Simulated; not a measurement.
# SiO2 (P3_121): V_Si-H, q = −3

How does the lattice of SiO2 (P3_121) respond to V_Si-H at charge −3, and which states lie at the filling edge? The model is a cell of 72 host atoms with 1 Si taken out and 1 H put in.

Calculated with an electronic-structure code; plane-wave PAW DFT, r2SCAN and PBEsol; relaxation and single points of a defect supercell at fixed charge in a uniform background.

Report form: the programs' logs are mostly left out.

**1. Starting point**

The cell holds 72 atoms: 23 Si, 48 O and 1 H. Cell: a = 9.842 Å, b = 9.842 Å, c = 10.833 Å, α = 90.0°, β = 90.0°, γ = 120.0°. It derives from SiO2 (space group P3_121). Nearest the centre at fractional (0.266, 0.266, 0.500): H72 at 0.61 Å, O9 at 1.61 Å, O13 at 1.61 Å, O15 at 1.62 Å, O4 at 1.62 Å, Si29 at 3.06 Å, Si37 at 3.06 Å, Si11 at 3.06 Å. The cell carries charge −3.

Structure file:

Known beforehand: the electronic dielectric constant, (2.49, 2.49, 2.52), and the static one, (4.64, 4.64, 4.86), computed on the host (DFPT, PBEsol, on the r2SCAN cell), and a cell off the functional's own equilibrium shifts the ionic part.

The cell's shortest repeat is 9.8 Å.

**2. Relaxing the atoms, r2SCAN**

Each atom starts 0.05 Å or so off its site in a random direction. Forces are taken at one point at (¼, ¼, ¼). The cell holds 3 electrons more than the neutral one, with a uniform background that keeps it neutral on the whole.

The input, qm3.relax/input.yaml:

```yaml
crystal:
  lattice:
    - [4.92110207, 0.0, 0.0]
    - [-2.46055103, 4.2617994, 0.0]
    - [0.0, 0.0, 5.41653476]
  atoms:
    - { symbol: Si, position: [0.53102872, 0.53102872, 0.0] }
    - { symbol: Si, position: [0.0, 0.46897128, 0.66666667] }
    - { symbol: Si, position: [0.46897128, 0.0, 0.33333333] }
    - { symbol: O, position: [0.26903805, 0.413213, 0.78458424] }
    - { symbol: O, position: [0.586787, 0.85582505, 0.11791757] }
    - { symbol: O, position: [0.14417495, 0.73096195, 0.4512509] }
    - { symbol: O, position: [0.413213, 0.26903805, 0.21541576] }
    - { symbol: O, position: [0.73096195, 0.14417495, 0.5487491] }
    - { symbol: O, position: [0.85582505, 0.586787, 0.88208243] }
  supercell: [2, 2, 2]
  defects:
    - { vacancy: 9 }
    - { interstitial: { symbol: H, position: [0.327192, 0.276084, 0.477557] } }
total_charge: -3
basis:
  ecutwfc: 500
  xc_grid: 2
hamiltonian:
  xc: r2scan
  pseudopotentials: { kind: paw, paw: { folder: soft_1 } }
kpoints:
  mp_grid: { grid: [1, 1, 1], shift: [0.25, 0.25, 0.25] }
scf:
  occupations: { method: fixed }
  max_iter: 100
output:
  forces: true
  charged_corrections:
    epsilon: [2.49, 2.49, 2.52]
    static_epsilon: [4.64, 4.64, 4.86]
    defect_position: [0.265514, 0.265514, 0.5]
relax:
  f_tol: 0.02
  max_steps: 80
  random_displacement: { amplitude: 0.05, seed: 6445 }
checkpoint:
  write: "../qm3.relax.run"
  compress: false
  write_wavefunctions: true
  write_every: 100000
```

The run is started by

```
$ dft run input.yaml --threads 4 --pin off --max-ram 15073MiB --backend cpu --events-out ev --progress --plain --runs-dir out
```

The job ended after 3.9 min (4 threads of Arm Neoverse V2, shared host; peak memory 2.1 GiB).

The steps of the relaxation:

```csv
step,energy less that of the first step (eV),largest force component (eV/Å)
1,0.0000,6.1031
2,-3.0925,3.9397
3,-5.2785,0.6961
4,-5.4699,0.4691
5,-5.6127,0.2174
6,-5.6513,0.1717
7,-5.6847,0.1615
8,-5.6568,0.3717
9,-5.7143,0.0812
10,-5.7193,0.0820
11,-5.7225,0.0455
12,-5.7253,0.0603
13,-5.7243,0.5074
14,-5.7278,0.2572
15,-5.7297,0.0908
16,-5.7313,0.0161
17,-5.7313,0.0162
```

Relaxation steps 8, 13 were tried and not accepted.

The atoms that moved most (Å, from the sites as typed, ahead of the random displacement, the mean shift of all atoms taken out):

```csv
atom,dx,dy,dz,length
H72,0.214,0.625,0.033,0.661
O4,0.238,-0.128,-0.464,0.537
O15,-0.245,0.098,0.444,0.516
O13,0.098,0.411,-0.219,0.476
O9,0.250,0.213,0.202,0.386
Si2,0.202,-0.103,-0.043,0.230
Si29,0.110,0.061,-0.178,0.218
Si11,-0.191,0.098,0.034,0.217
```

The largest force component ends at 0.0162 eV/Å, within the tolerance of 0.02 eV/Å. The energy fell by 5.73 eV, counted from the randomly displaced start.

Neighbours of the ideal centre at the end:

```
atom  distance (Å)
 H72         1.076
  O9         1.830
 O13         1.888
 O15         1.909
  O4         1.911
 Si2         2.941
Si29         2.944
Si11         2.953
Si37         2.979
```

Neighbours of the added atoms: H72: O9 1.00, O13 1.73, Si37 2.40 Å.

**3. Levels and charges at this geometry**

Defect states can disperse in a cell of this size, so the energy is taken again at a 2×2×2 shifted mesh, on the relaxed structure. This run also reports how far each state near the gap is spread.

The sampling is now a 2×2×2 shifted mesh.

The input, qm3.point/input.yaml:

```yaml
crystal:
  checkpoint: "../qm3.relax.run"
  host: checkpoint
total_charge: -3
basis:
  ecutwfc: 500
  xc_grid: 2
hamiltonian:
  xc: r2scan
  pseudopotentials: { kind: paw, paw: { folder: soft_1 } }
kpoints:
  mp_grid: { grid: [2, 2, 2], shift: [0.5, 0.5, 0.5] }
scf:
  occupations: { method: fermi_dirac, width: 0.01 }
  max_iter: 100
output:
  forces: true
  eigenvalues: true
  charged_corrections:
    epsilon: [2.49, 2.49, 2.52]
    static_epsilon: [4.64, 4.64, 4.86]
    defect_position: [0.265514, 0.265514, 0.5]
  eigenstates: { localisation: true }
  populations: true
checkpoint:
  read: "../qm3.relax.run"
  write: "../qm3.point.run"
  compress: false
  write_wavefunctions: false
  write_every: 100000
```

Elapsed: 78 s, on 4 threads; peak memory 5.4 GiB; 5.2 min of CPU time.

Under r2SCAN at a 2×2×2 shifted mesh the largest force component on this structure is 0.02 eV/Å.

States next to the filling edge at the first k-point, on the run's own zero (eigenstates.tsv). The participation number counts the atoms that a state is spread over, of 72; bands count from 0.

```csv
spin,band,energy (eV),occupation,participation,largest share on,share
both,186,3.581,2.00,2.9,O13,0.56
both,187,3.726,2.00,2.3,O13,0.65
both,188,3.926,2.00,2.6,O4,0.57
both,189,4.129,2.00,2.5,O4,0.59
both,190,4.232,2.00,2.1,O15,0.67
both,191,4.320,2.00,2.6,O15,0.55
both,192,9.083,0.00,59.7,O60,0.03
both,193,9.781,0.00,50.6,O22,0.04
both,194,9.873,0.00,48.4,O5,0.05
both,195,10.034,0.00,53.9,O66,0.04
both,196,10.539,0.00,54.3,O26,0.03
```

Under r2SCAN at the first k-point of a 2×2×2 shifted mesh, the highest filled state is spread over 3 of 72 atoms, and the lowest empty one, 4.76 eV above it, is spread over 60 of 72 atoms.

Löwdin populations of the atoms near the centre, and their excess over far atoms of the same element, which can also hold differences between inequivalent host sites (the log counts sites from 0):

| atom | distance from the centre (Å) | electrons | excess |
| --- | --- | --- | --- |
| H72 | 1.08 | 0.569 | - |
| O9 | 1.83 | 6.749 | -0.056 |
| O13 | 1.89 | 6.877 | 0.071 |
| O15 | 1.91 | 6.889 | 0.084 |
| O4 | 1.91 | 6.896 | 0.091 |
| Si2 | 2.94 | 2.324 | 0.104 |
| Si29 | 2.94 | 2.312 | 0.092 |
| Si11 | 2.95 | 2.335 | 0.116 |

**4. Single point, PBEsol**

PBEsol on the same structure is run to see how far the result rests on the functional, though not on the errors that semilocal functionals share; the sampling changes too, to one point at (¼, ¼, ¼), so differences hold both changes.

The sampling is now one point at (¼, ¼, ¼).

The input, qm3.pbesol/input.yaml:

```yaml
crystal:
  checkpoint: "../qm3.relax.run"
  host: checkpoint
total_charge: -3
basis:
  ecutwfc: 420
  xc_grid: 2
hamiltonian:
  xc: pbesol
  pseudopotentials: { kind: paw, paw: { folder: soft_1 }, xc_functional: pbe }
kpoints:
  mp_grid: { grid: [1, 1, 1], shift: [0.25, 0.25, 0.25] }
scf:
  occupations: { method: fermi_dirac, width: 0.01 }
  max_iter: 100
output:
  forces: true
  eigenvalues: true
  charged_corrections:
    epsilon: [2.49, 2.49, 2.52]
    static_epsilon: [4.64, 4.64, 4.86]
    defect_position: [0.265514, 0.265514, 0.5]
checkpoint:
  write: "../qm3.pbesol.run"
  compress: false
  write_wavefunctions: false
  write_every: 100000
```

The job ended after 15 s (4 threads; peak memory 1.5 GiB).

Under PBEsol at one point at (¼, ¼, ¼) the largest force component on this structure is 0.56 eV/Å, so it isn't at rest in these settings. Filled and empty levels lie 4.14 eV apart, against 4.77 eV under r2SCAN at the same k-points.

**5. What came out**

```json
{"charge": "−3", "total moment": "none, the run has no spin polarisation", "energy gained in the first finished relaxation of this state as set up": "5.73 eV, from the start as set up", "largest displacement from the places given at the start (r2SCAN)": "0.66 Å", "atoms nearest to the centre (r2SCAN)": "H 1.08, O 1.83, O 1.89, O 1.91, O 1.91, Si 2.94, Si 2.94, Si 2.95, Si 2.98 Å", "highest filled state at the first k-point": "spread over 3 of 72 atoms", "lowest empty state at the first k-point": "4.76 eV above it, spread over 60 of 72 atoms"}
```

In words: At charge −3 the cell relaxes by 5.73 eV from its start (a figure that depends in part on that start) in its first finished relaxation; after the last one (r2SCAN) atoms stand up to 0.66 Å from the places given at the start; at the first k-point the highest filled state is spread over 3 of 72 atoms and the lowest empty one lies 4.76 eV above it. The energy fell by 5.731 eV from the randomly displaced start; against the sites as typed, H72 ends farthest off, by 0.66 Å, once the mean shift is taken out. What this leaves open: r2SCAN makes the gap too small and tends to spread out bound carriers.

[Logs are printed without paths, hosts, clocks, repeated set-up lines and the standing remarks that a program may print on its own settings, such as how far it seeks lower states.]

[Hosts, paths, dates, database ids (printed as entryN), source tags and the programs' standing remarks are cut or masked in the printed files.]

[A defect's name tells the site on which it was built; relaxed atoms can leave that site.]

[For some hosts the program warned that the k-mesh of the response run may be too coarse for force constants and the static dielectric constant; such warnings are not shown here.]
